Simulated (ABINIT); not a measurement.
An input for ABINIT 10.8.3 (Te2W (P6_3/mmc)):

```
acell 3*1.0 Angstrom
rprim 
  3.561546647824 -0.000000000006 0.000000000000
  -1.780773323907 3.084389873782 0.000000000000
  0.000000000000 0.000000000000 14.847225700000
ntypat 2
znucl 52 74
natom 6
typat 1 1 1 1 2 2
xred 
  0.333333333333 0.666666666667 0.870815100000
  0.666666666667 0.333333333333 0.129184900000
  0.666666666667 0.333333333333 0.370815100000
  0.333333333333 0.666666666667 0.629184900000
  0.333333333333 0.666666666667 0.250000000000
  0.666666666667 0.333333333333 0.750000000000
pp_dirpath "pseudos"
pseudos "Te.upf, W.upf"
ecut 34
ngkpt 3 3 1
nshiftk 1
shiftk 0 0 0
kptopt 1
chksymbreak 0
istwfk *1
occopt 1
irdwfk 1
optdriver 3
nband 416
ecuteps 6.5
inclvkb 2
awtr 1
symchi 1
indata_prefix "in"
outdata_prefix "out"
tmpdata_prefix "tmp"
```

```sh
OMP_NUM_THREADS=1 mpirun -n 4 abinit run.abi > log
```

How long will it take on 4 MPI ranks of AMD EPYC 9R45, shared host, and how much memory?

It took 2.4 min; on shared hardware allow 72 s to 4.8 min. Peak host memory was 2.8 GiB.

[Paths, hosts, dates, memory and timing lines, banners, echoed tables and standing remarks are left out of the program output.]

[Logs are printed without paths, hosts, clocks, repeated set-up lines and the standing remarks that a program may print on its own settings, such as how far it seeks lower states.]

[Runs of the session that timed out or met a known fault of the program may be left out.]

[Hosts, paths, dates, database ids (printed as entryN), source tags and the programs' standing remarks are cut or masked in the printed files.]

[G0W0 gaps are taken among the corrected bands and points alone; a level outside them can change the order at an edge.]

[Where the unnamed code stands beside ABINIT at settings called matched, ABINIT's density can come from a denser mesh and the files from another edition; pairs whose starting gaps differed by over 0.03 eV were left out, so agreement reads better than it is.]
